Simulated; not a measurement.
**A Hubbard U under G0W0: HgC2S2N2 (C2/m)**

Aim: G0W0 for HgC2S2N2 (C2/m) as the U on Hg d of the start is raised.

Method: G0W0 on a series of starts, plane waves, PAW.

## Step 1: The structure

Symmetry: C2/m, No. 12, monoclinic system. The conventional cell has a = 10.878 Å, b = 4.042 Å, c = 6.435 Å, α = 90.00°, β = 95.28°, γ = 90.00°. Hg has 2 S at 2.43 Å nearest. Nearest to C lie 1 N at 1.18 Å and 1 S at 1.66 Å. Nearest to S lie 1 C at 1.66 Å and 1 Hg at 2.43 Å. Nearest to N lie 1 C at 1.18 Å. Farther neighbours and most contacts between anions are not listed.

Geometry: measured cell, ions relaxed with PBE. The runs that relaxed it are not among those shown. Spin-orbit coupling is left out unless a step names it.

## Step 2: Start PBE

G0W0 replaces the xc potential by the self-energy, built once from these orbitals. Only a window of levels is corrected, while the sums run over the empty bands that the input names. This step takes PAW set soft_1 files.

This step: G0W0 on PBE, plane waves, PAW; PAW set soft_1.

The input, input.yaml:

```yaml
crystal:
  lattice:
    - [5.439, -2.021, 0.0]
    - [5.439, 2.021, 0.0]
    - [-0.5921680587, 0.0, 6.4076955288]
  atoms:
    - { symbol: Hg, position: [0.0, 0.0, 0.0] }
    - { symbol: C, position: [0.2661513025, 0.2661513025, 0.2233405963] }
    - { symbol: C, position: [0.7338486975, 0.7338486975, 0.7766594037] }
    - { symbol: S, position: [0.1320101513, 0.1320101513, 0.3259806969] }
    - { symbol: S, position: [0.8679898487, 0.8679898487, 0.6740193031] }
    - { symbol: "N", position: [0.3633996325, 0.3633996325, 0.1569129335] }
    - { symbol: "N", position: [0.6366003675, 0.6366003675, 0.8430870665] }
kpoints:
  mp_grid: { grid: [4, 4, 2] }
hamiltonian:
  xc: pbe
  pseudopotentials: { kind: paw, paw: { folder: soft_1 } }
scf:
  occupations: { method: fixed }
gw:
  n_empty_bands: 587
  ecut_chi: 150.0
  qp_bands: [v2, c2]
  qp_kpoints: band_edges
  screening: { model: contour_deformation }
```

Command:

```bash
$ dft run input.yaml --threads 2 --pin off --max-ram 92160MiB --backend cuda --events-out ev --progress --plain --runs-dir out --devices 1 --max-vram 13GiB
```

Numbers of over 12 decimals in the logs are rounded to 6 here.

Output:

```text
GPUs: using 1 of 1 available (devices: 1).
Engine: dft, x86_64-unknown-linux-gnu
Pseudopotentials: kind: paw
Pseudopotential: Hg, paw, valence charge 20, recommended cutoff 420 eV (normal), soft_1/Hg.paw
Pseudopotential: C, paw, valence charge 4, recommended cutoff 420 eV (normal), soft_1/C.paw
Pseudopotential: S, paw, valence charge 6, recommended cutoff 420 eV (normal), soft_1/S.paw
Pseudopotential: N, paw, valence charge 5, recommended cutoff 420 eV (normal), soft_1/N.paw
Functional definition: PBE
  parameter kappa = 0.804
  parameter beta = 0.066725
  exchange = pbe_x(kappa = kappa, mu = beta*pi^2/3)
  correlation = pbe_c(beta = beta)
device memory: the entry about to start is reckoned to put 1.3 GiB on a device that reports 47.5 GiB free (of which the cap on the GPU budget leaves the run 13.0 GiB)
GPU FFT provider: cuFFT
GPU libraries: cuBLAS 13.8.2, cuFFT 12.4.0, cuSOLVER 12.3.4
Crystal: 7 atoms, lattice volume = 140.870 Å³
Basis set: ecut = 420 eV, 2761 PW (Γ)
Bands: 32, of which v1, the nominal top of the filled ones, is band 25 counted from 1 (24 counted from 0)
Symmetry: 4 space group operations
Space group: C2/m (ITA 12), of the structure as read, at distance tolerance 5.2e-5 Å
k-points: 14 of 32
Non-local potential: Hg, projectors of the file, l = 0: 3, l = 1: 2, l = 2: 2, l = 3: 1
Non-local potential: C, projectors of the file, l = 0: 2, l = 1: 2, l = 2: 1
Non-local potential: S, projectors of the file, l = 0: 2, l = 1: 2, l = 2: 1
Non-local potential: N, projectors of the file, l = 0: 2, l = 1: 2, l = 2: 1
PAW form: soft (Blöchl's): semilocal exchange-correlation on the pseudo side does not see the compensation charge
PAW one-centre angular grid: Hg, 590 points (default); XC on 64 Gauss nodes
PAW one-centre angular grid: C, 110 points (default); XC on 64 Gauss nodes
PAW one-centre angular grid: S, 110 points (default); XC on 64 Gauss nodes
PAW one-centre angular grid: N, 110 points (default); XC on 64 Gauss nodes
Initial density: superposition of atomic densities (chi_scale 0.1, normalization cell, long waves kept (reshape's long-wave potential 0.21 eV rms))
Initial wavefunctions: pseudopotential atomic-orbital guess
GPU buffer pool allocated for 72000 grid points (all kernels)
GPU transforms: local potential and band sums: pruned to the plane-wave sphere, on 40×40×45
Functional: x = pbe(κ = 0.804, μ = 0.219515), c = pbe(β = 0.066725)
SCF iter   1: F=—  HF=-16889.568963 eV  |F-HF|=—  |Δ(HF+E_count)|=         —  Δρ=7.42e-2  dr2=7.20e0  ethr=3.10e-3  ⟨swp⟩=5.0  Hψ=1904  notcnv=0  defer=57
preconditioner: auto → Resta (q_TF=auto, 2.296 Å⁻¹)  ε∞=4.0  [insulator: Δε(μ)=2.066 eV  Ē_g=11.703 eV  n_scr=24 (ndim 8)  ℏωp=20.3 eV  f_vac=0.054  ε∞_Penn≈4.0]
SCF iter   2: F=—  HF=-16887.647759 eV  |F-HF|=—  |Δ(HF+E_count)|=    1.92e0  Δρ=3.59e-2  dr2=1.13e0  ethr=3.10e-3  ⟨swp⟩=3.0  Hψ=1005  notcnv=0  defer=40
SCF iter   3: F=—  HF=-16887.384075 eV  |F-HF|=—  |Δ(HF+E_count)|=   2.64e-1  Δρ=1.50e-2  dr2=3.50e-1  ethr=2.27e-3  ⟨swp⟩=2.0  Hψ=888  notcnv=0  defer=64
SCF iter   4: F=—  HF=-16887.316755 eV  |F-HF|=—  |Δ(HF+E_count)|=   6.73e-2  Δρ=4.92e-3  dr2=2.94e-2  ethr=7.01e-4  ⟨swp⟩=2.0  Hψ=756  notcnv=0  defer=70
SCF iter   5: F=—  HF=-16887.317685 eV  |F-HF|=—  |Δ(HF+E_count)|=   9.30e-4  Δρ=1.28e-3  dr2=3.37e-3  ethr=5.88e-5  ⟨swp⟩=3.1  Hψ=883  notcnv=0  defer=70
SCF iter   6: F=—  HF=-16887.320213 eV  |F-HF|=—  |Δ(HF+E_count)|=   2.53e-3  Δρ=3.00e-4  dr2=1.73e-4  ethr=6.75e-6  ⟨swp⟩=2.0  Hψ=652  notcnv=0  defer=70
SCF iter   7: F=—  HF=-16887.320473 eV  |F-HF|=—  |Δ(HF+E_count)|=   2.59e-4  Δρ=6.24e-5  dr2=7.35e-6  ethr=3.47e-7  ⟨swp⟩=2.0  Hψ=706  notcnv=0  defer=69
SCF iter   8: F=—  HF=-16887.320487 eV  |F-HF|=—  |Δ(HF+E_count)|=   1.41e-5  Δρ=1.80e-5  dr2=6.21e-7  ethr=1.47e-8  ⟨swp⟩=2.0  Hψ=701  notcnv=0  defer=28
[...]
NSCF: frozen V_eff on 1 k-points
device memory: the entry about to start is reckoned to put 0.7 GiB on a device that reports 47.5 GiB free (of which the cap on the GPU budget leaves the run 13.0 GiB)
NSCF: frozen V_eff on 1 k-points
device memory: the entry about to start is reckoned to put 0.7 GiB on a device that reports 47.5 GiB free (of which the cap on the GPU budget leaves the run 13.0 GiB)
NSCF: frozen V_eff on 1 k-points
SCF converged after 9 iterations
Free energy (F): -16887.320488 eV
Harris-Foulkes:  -16887.320488 eV  (|F-HF|=3.19e-9)
Internal energy: -16887.320488 eV  (E = F + TS)
E sigma→0 (E₀):  -16887.320488 eV
Fermi energy:    3.100609 eV
--- Per-component energies (eV) ---
  E_band       = -707.300216
  E_kinetic    = 1205.387510
  E_local      = -5537.312788  (includes V_loc(G=0)·N_el)
  E_nonlocal   = 274.753023
  E_hartree    = 2274.994817
  E_xc         = -592.441125
  E_vxc        = -669.263217  (∫ρ·V_xc dr)
  E_paw        = -11630.683556  (= ΣΔE_a)
  E_vpaw       = -530.847668  (= ΣTr[D̂ρ^β])
  E_aug_tail   = 0.002217  (compensation charges beyond the density's cutoff)
  E_ewald      = -2882.020586
  E_smearing   = -0.000000  (= −TS)
  E_closure    = -0.000000  (closes the sum)
  Σ components = -16887.320488   (vs F -16887.320488, Δ=0.00e0)
--- Band table (eV; the first three rows and the last of 14) ---
  k-point 0: bands = [... 21 lower, 1.2393, 2.1138, 2.3349, 2.9714, 5.3105, 7.2756, 7.5186, 8.3315, ... 3 higher]
  k-point 1: bands = [... 21 lower, 1.4890, 2.0300, 2.3298, 2.9831, 6.1425, 7.4470, 7.9499, 8.5689, ... 3 higher]
  k-point 2: bands = [... 21 lower, 1.2464, 1.5838, 2.3172, 2.6967, 5.5586, 7.2037, 7.9560, 8.3696, ... 3 higher]
  k-point 13: bands = [... 21 lower, 1.8117, 1.9042, 2.9634, 2.9821, 5.9602, 7.7103, 7.8332, 8.2047, ... 3 higher]
--- G₀W₀: contour deformation, 7 samples at zero and on the imaginary axis and 1 off it, 32 q-points, 587 empty bands' worth ---
  eigenvalues of the whole cell's RPA ε∞ on this k-mesh (on a slab, of 1 + 4πα/V) = 2.6036, 3.2338, 5.1555; static W/v taken at q = 0 is 0.299470
  gw.qp_kpoints: band_edges: 13 of 14 stored k-points solved, in 1 pass; an edge of the gap read off the rows below is read off those points alone
    valence top: of the k-points left out ik 10 came nearest to being solved in a further pass, in band 25 (counted from 1, as in the quasiparticle table): it holds the edge there only if its correction is more favourable than any solved in that band by at least 0.732 eV; those differ by 0.048 eV
    conduction bottom: of the k-points left out ik 10 came nearest to being solved in a further pass, in band 26 (counted from 1, as in the quasiparticle table): it holds the edge there only if its correction is more favourable than any solved in that band by at least 0.532 eV; those differ by 0.168 eV
    ik  band        ε_KS         Σx   Σc(E_QP)       V_xc       Z   E_QP_lin       E_QP  E_QP is
     0    24      2.3349   -18.3541     2.2304   -15.0051  0.7413     1.1825     1.2163  root
     0    25      2.9714   -19.8068     2.1105   -16.5885  0.7507     1.8381     1.8636  root
     0    26      5.3105   -10.9410    -3.6192   -15.2686  0.7898     6.0246     6.0189  root
     0    27      7.2756    -8.3449    -4.0052   -13.2605  0.7762     8.2003     8.1860  root
     1    24      2.3298   -18.5402     2.2323   -15.2065  0.7407     1.1961     1.2285  root
     1    25      2.9831   -19.6588     2.1103   -16.4245  0.7515     1.8328     1.8592  root
     1    26      6.1425   -11.8164    -3.9870   -16.6796  0.7756     7.0307     7.0187  root
     1    27      7.4470    -7.2599    -4.2426   -12.3381  0.7821     8.2950     8.2825  root
     2    24      2.3172   -19.2765     2.3318   -15.8211  0.7440     1.1612     1.1936  root
     2    25      2.6967   -19.8718     2.1431   -16.6136  0.7526     1.5548     1.5816  root
     2    26      5.5586   -11.1432    -3.7220   -15.6406  0.7859     6.3415     6.3340  root
     2    27      7.2037    -8.1593    -3.9554   -12.9831  0.7817     8.0845     8.0720  root
     3    24      2.3598   -19.3347     2.3039   -15.9084  0.7448     1.2058     1.2374  root
     3    25      2.6378   -19.8661     2.1523   -16.6036  0.7517     1.5010     1.5276  root
[...]
12    27      7.5387    -8.2726    -4.1622   -13.4079  0.7689     8.5310     8.5118  root
    13    24      2.9634   -18.9209     2.0251   -15.7923  0.7490     1.8345     1.8599  root
    13    25      2.9821   -19.8503     2.0802   -16.6753  0.7514     1.8629     1.8872  root
    13    26      5.9602   -11.3764    -3.8320   -16.0172  0.7816     6.7780     6.7689  root
    13    27      7.7103    -8.7136    -4.4041   -14.2124  0.7576     8.8329     8.8051  root
```

Run time: 34 s. Hardware: 1 × NVIDIA H100 80GB HBM3 (shared by 6 runs) with 2 threads of AMD EPYC 7R13 (Zen 3), shared host; peak memory 2.2 GiB; 51 s of CPU time.

This step gave:

| Property | Result |
| --- | --- |
| bands summed | 612 |
| RPA ε∞ on this mesh (eigenvalues) | 2.604, 3.234, 5.156 |
| plane waves in the screening matrix | 583 |
| q-points in the mesh | 32 |
| G0W0 gap on the mesh | 4.016 eV |
| k of the valence top | -0.5, -0.5, 0 |
| k of the conduction bottom | 0, 0, 0 |
| starting gap on the mesh | 2.210 eV |
| Z at the valence top | 0.7531 |
| Z at the conduction bottom | 0.7898 |
| least direct G0W0 gap on the computed points | 4.155 eV |

The gap on the mesh goes from 2.21 eV to 4.02 eV, a correction of +1.81 eV. Between the two edge states, bare exchange in place of the xc potential would open the gap by 7.45 eV, and correlation takes back 5.65 eV.

## Step 3: Start PBE+U(Hg-d,2)

A Hubbard term shifts the chosen shell in the start, and with it the screening and the orbitals.

This step: G0W0 on PBE+U, plane waves, PAW; PAW set soft_1.

input.yaml, as its differences from that of step 2:

```diff
@@ -17,2 +17,5 @@
   xc: pbe
+  hubbard:
+    projectors: ortho-atomic
+    sites: [{ species: Hg, l: d, u_eff: 2.0 }]
   pseudopotentials: { kind: paw, paw: { folder: soft_1 } }
```

Output:

```text
GPUs: using 1 of 1 available (devices: 1).
[...]
GPU FFT provider: cuFFT
GPU libraries: cuBLAS 13.8.2, cuFFT 12.4.0, cuSOLVER 12.3.4
Crystal: 7 atoms, lattice volume = 140.870 Å³
Basis set: ecut = 420 eV, 2761 PW (Γ)
Bands: 32, of which v1, the nominal top of the filled ones, is band 25 counted from 1 (24 counted from 0)
[... 1 set-up line left out ...]
[...]
k-points: 14 of 32
[...]
GPU buffer pool allocated for 72000 grid points (all kernels)
[...]
SCF iter   1: F=—  HF=-16889.345696 eV  |F-HF|=—  |Δ(HF+E_count)|=         —  Δρ=7.33e-2  dr2=6.54e0  ethr=3.10e-3  ⟨swp⟩=5.0  Hψ=1875  notcnv=0  defer=52
[...]
SCF iter   9: F=-16887.233345 eV  HF=-16887.233345 eV  |F-HF|=2.96e-8  |Δ(HF+E_count)|=   1.03e-6  Δρ=3.27e-6  dr2=2.02e-8  ethr=2.00e-10  ⟨swp⟩=11.4  Hψ=1891  notcnv=0
SCF 1 converged in 9 iterations: F = -16887.233345 eV  dr2 = 2.02e-8
[...]
Occupation matrices written to <dir>
[...]
0    24      2.3366   -18.3500     2.2220   -15.0036  0.7419     1.1784     1.2122  root
     0    25      2.9448   -19.6088     2.0833   -16.4332  0.7506     1.8276     1.8524  root
     0    26      5.3077   -10.8858    -3.6182   -15.2226  0.7910     6.0322     6.0263  root
     0    27      7.2761    -8.3402    -4.0040   -13.2624  0.7767     8.2088     8.1942  root
     1    24      2.3309   -18.5356     2.2240   -15.2043  0.7414     1.1913     1.2237  root
     1    25      2.9570   -19.4589     2.0826   -16.2677  0.7514     1.8227     1.8484  root
     1    26      6.1368   -11.7485    -3.9846   -16.6231  0.7769     7.0391     7.0268  root
     1    27      7.4465    -7.2593    -4.2389   -12.3402  0.7825     8.3012     8.2885  root
[...]
13    24      2.9559   -19.6602     2.0538   -16.5263  0.7513     1.8523     1.8759  root
    13    25      2.9647   -18.9172     2.0179   -15.7909  0.7495     1.8309     1.8564  root
    13    26      5.9632   -11.3470    -3.8280   -15.9926  0.7827     6.7900     6.7808  root
    13    27      7.7089    -8.7125    -4.3996   -14.2143  0.7582     8.8391     8.8111  root
[key lines of the parts left out:]
SCF converged after 9 iterations
Free energy (F): -16887.233345 eV
Fermi energy:    3.075765 eV
```

Wall time 33 s (1 × NVIDIA H100 80GB HBM3 (shared by 6 runs) with 2 threads); peak memory 2.2 GiB.

This step gave:

```
bands summed                                 : 612
RPA ε∞ on this mesh (eigenvalues)            : 2.589, 3.223, 5.112
plane waves in the screening matrix          : 583
q-points in the mesh                         : 32
G0W0 gap on the mesh                         : 4.033 eV
k of the valence top                         : -0.5, -0.5, 0
k of the conduction bottom                   : 0, 0, 0
starting gap on the mesh                     : 2.232 eV
Z at the valence top                         : 0.7531
Z at the conduction bottom                   : 0.7910
least direct G0W0 gap on the computed points : 4.174 eV
```

Against the run with 4×4×2 mesh, 587 empty bands, screening to 150 eV, PAW set soft_1 files on PBE, the gap moves by +0.018 eV, while the start moved by +0.02 eV.

## Step 4: Start PBE+U(Hg-d,3)

input.yaml, as its differences from that of step 3:

```diff
@@ -19,3 +19,3 @@
     projectors: ortho-atomic
-    sites: [{ species: Hg, l: d, u_eff: 2.0 }]
+    sites: [{ species: Hg, l: d, u_eff: 3.0 }]
   pseudopotentials: { kind: paw, paw: { folder: soft_1 } }
```

Output:

```text
GPUs: using 1 of 1 available (devices: 1).
[...]
GPU FFT provider: cuFFT
GPU libraries: cuBLAS 13.8.2, cuFFT 12.4.0, cuSOLVER 12.3.4
Crystal: 7 atoms, lattice volume = 140.870 Å³
Basis set: ecut = 420 eV, 2761 PW (Γ)
Bands: 32, of which v1, the nominal top of the filled ones, is band 25 counted from 1 (24 counted from 0)
[... 1 set-up line left out ...]
[...]
k-points: 14 of 32
[...]
1    27      7.4464    -7.2590    -4.2373   -12.3411  0.7827     8.3039     8.2911  root
[...]
13    24      2.9455   -19.5889     2.0449   -16.4679  0.7513     1.8460     1.8694  root
    13    25      2.9654   -18.9155     2.0147   -15.7903  0.7497     1.8294     1.8549  root
    13    26      5.9644   -11.3346    -3.8260   -15.9819  0.7832     6.7950     6.7857  root
    13    27      7.7083    -8.7120    -4.3976   -14.2150  0.7584     8.8418     8.8137  root
[key lines of the parts left out:]
SCF converged after 10 iterations
Free energy (F): -16887.194345 eV
Fermi energy:    3.065832 eV
```

Elapsed: 43 s, on 1 × NVIDIA H100 80GB HBM3 (shared by 6 runs) with 2 threads; peak memory 2.2 GiB; 61 s of CPU time.

This step gave:

```
bands summed                                 : 612
RPA ε∞ on this mesh (eigenvalues)            : 2.583, 3.218, 5.094
plane waves in the screening matrix          : 583
G0W0 gap on the mesh                         : 4.042 eV
k of the valence top                         : -0.5, -0.5, 0
k of the conduction bottom                   : 0, 0, 0
starting gap on the mesh                     : 2.241 eV
least direct G0W0 gap on the computed points : 4.183 eV
```

Against the run with 4×4×2 mesh, 587 empty bands, screening to 150 eV, PAW set soft_1 files on PBE+U(Hg-d,2), the gap moves by +0.009 eV.

## Step 5: Start PBE+U(Hg-d,5)

input.yaml, as its differences from that of step 4:

```diff
@@ -19,3 +19,3 @@
     projectors: ortho-atomic
-    sites: [{ species: Hg, l: d, u_eff: 3.0 }]
+    sites: [{ species: Hg, l: d, u_eff: 5.0 }]
   pseudopotentials: { kind: paw, paw: { folder: soft_1 } }
```

Output:

```text
GPUs: using 1 of 1 available (devices: 1).
[...]
GPU FFT provider: cuFFT
GPU libraries: cuBLAS 13.8.2, cuFFT 12.4.0, cuSOLVER 12.3.4
Crystal: 7 atoms, lattice volume = 140.870 Å³
Basis set: ecut = 420 eV, 2761 PW (Γ)
Bands: 32, of which v1, the nominal top of the filled ones, is band 25 counted from 1 (24 counted from 0)
[... 1 set-up line left out ...]
[...]
k-points: 14 of 32
[...]
1    27      7.4462    -7.2584    -4.2345   -12.3427  0.7830     8.3089     8.2959  root
[...]
13    24      2.9284   -19.4780     2.0321   -16.3737  0.7512     1.8329     1.8562  root
    13    25      2.9667   -18.9125     2.0091   -15.7892  0.7500     1.8269     1.8525  root
    13    26      5.9665   -11.3135    -3.8220   -15.9630  0.7841     6.8034     6.7940  root
    13    27      7.7073    -8.7110    -4.3942   -14.2164  0.7588     8.8468     8.8184  root
[key lines of the parts left out:]
SCF converged after 10 iterations
Free energy (F): -16887.124058 eV
Fermi energy:    3.049563 eV
```

The job ended after 78 s (1 × NVIDIA H100 80GB HBM3 (shared by 6 runs) with 2 threads; peak memory 2.2 GiB; 2.2 min of CPU time).

This step gave:

```
bands summed                                 : 612
RPA ε∞ on this mesh (eigenvalues)            : 2.572, 3.210, 5.061
plane waves in the screening matrix          : 583
G0W0 gap on the mesh                         : 4.059 eV
k of the valence top                         : -0.5, -0.5, 0
k of the conduction bottom                   : 0, 0, 0
starting gap on the mesh                     : 2.255 eV
least direct G0W0 gap on the computed points : 4.200 eV
```

Against the run with 4×4×2 mesh, 587 empty bands, screening to 150 eV, PAW set soft_1 files on PBE+U(Hg-d,3), the gap moves by +0.016 eV.

## Step 6: The series

All with 4×4×2 mesh, 587 empty bands, screening to 150 eV, PAW set soft_1 files. Times are wall times on 1 × NVIDIA H100 80GB HBM3 (shared by 6 runs) with 2 threads of AMD EPYC 7R13 (Zen 3), shared host, good to a factor of about two.

| U on Hg d (eV) | starting gap (eV) | G0W0 gap (eV) | shift (eV) | mean RPA ε∞ | time |
| --- | --- | --- | --- | --- | --- |
| 0 | 2.21 | 4.02 | +1.81 | 3.66 | 34 s |
| 2 | 2.23 | 4.03 | +1.80 | 3.64 | 33 s |
| 3 | 2.24 | 4.04 | +1.80 | 3.63 | 43 s |
| 5 | 2.25 | 4.06 | +1.80 | 3.61 | 78 s |

## Step 7: Outcome

```
PBE           : start 2.21 eV, G0W0 4.02 eV
PBE+U(Hg-d,2) : start 2.23 eV, G0W0 4.03 eV
PBE+U(Hg-d,3) : start 2.24 eV, G0W0 4.04 eV
PBE+U(Hg-d,5) : start 2.25 eV, G0W0 4.06 eV
known limits  : not at the basis limit; d shell near the gap, gap tends to lie low; no spin-orbit coupling; coarse k mesh
```

What this shows: From 0 to 5 eV the starting gap changes by +0.04 eV and the G0W0 gap by +0.04 eV, while the mean ε∞ goes from 3.66 to 3.61. The correction stays positive over the whole series, so no start here reproduces itself. Bands and cutoff are finite, so the gap is not at the basis limit. The miss can reach some tenths of an eV and take either sign; the mesh is an error of its own. The 4×4×2 mesh is coarse for this cell (its supercell is 13 Å along the shortest edge). The RPA ε∞ on it, from the PBE start, is 2.60, 3.23 and 5.16; such meshes misread the long-range screening, most where the gap is narrow. A d shell, filled or nearly so, lies near the gap. One-shot GW converges very slowly in bands there, not always from below, and on a semilocal start the gap tends to come out low; starts rich in exact exchange can overshoot instead. The many-body steps are scalar-relativistic: spin-orbit coupling is not in them.

[Paths, hosts, dates, memory and timing lines, banners, echoed tables and standing remarks are left out of the program output.]

[Logs are printed without paths, hosts, clocks, repeated set-up lines and the standing remarks that a program may print on its own settings, such as how far it seeks lower states.]

[Runs of the session that timed out or met a known fault of the program may be left out.]

[Cells called generated may have been cut or substituted from an entry of the Crystallography Open Database or the Materials Project.]

[Hosts, paths, dates, database ids (printed as entryN), source tags and the programs' standing remarks are cut or masked in the printed files.]
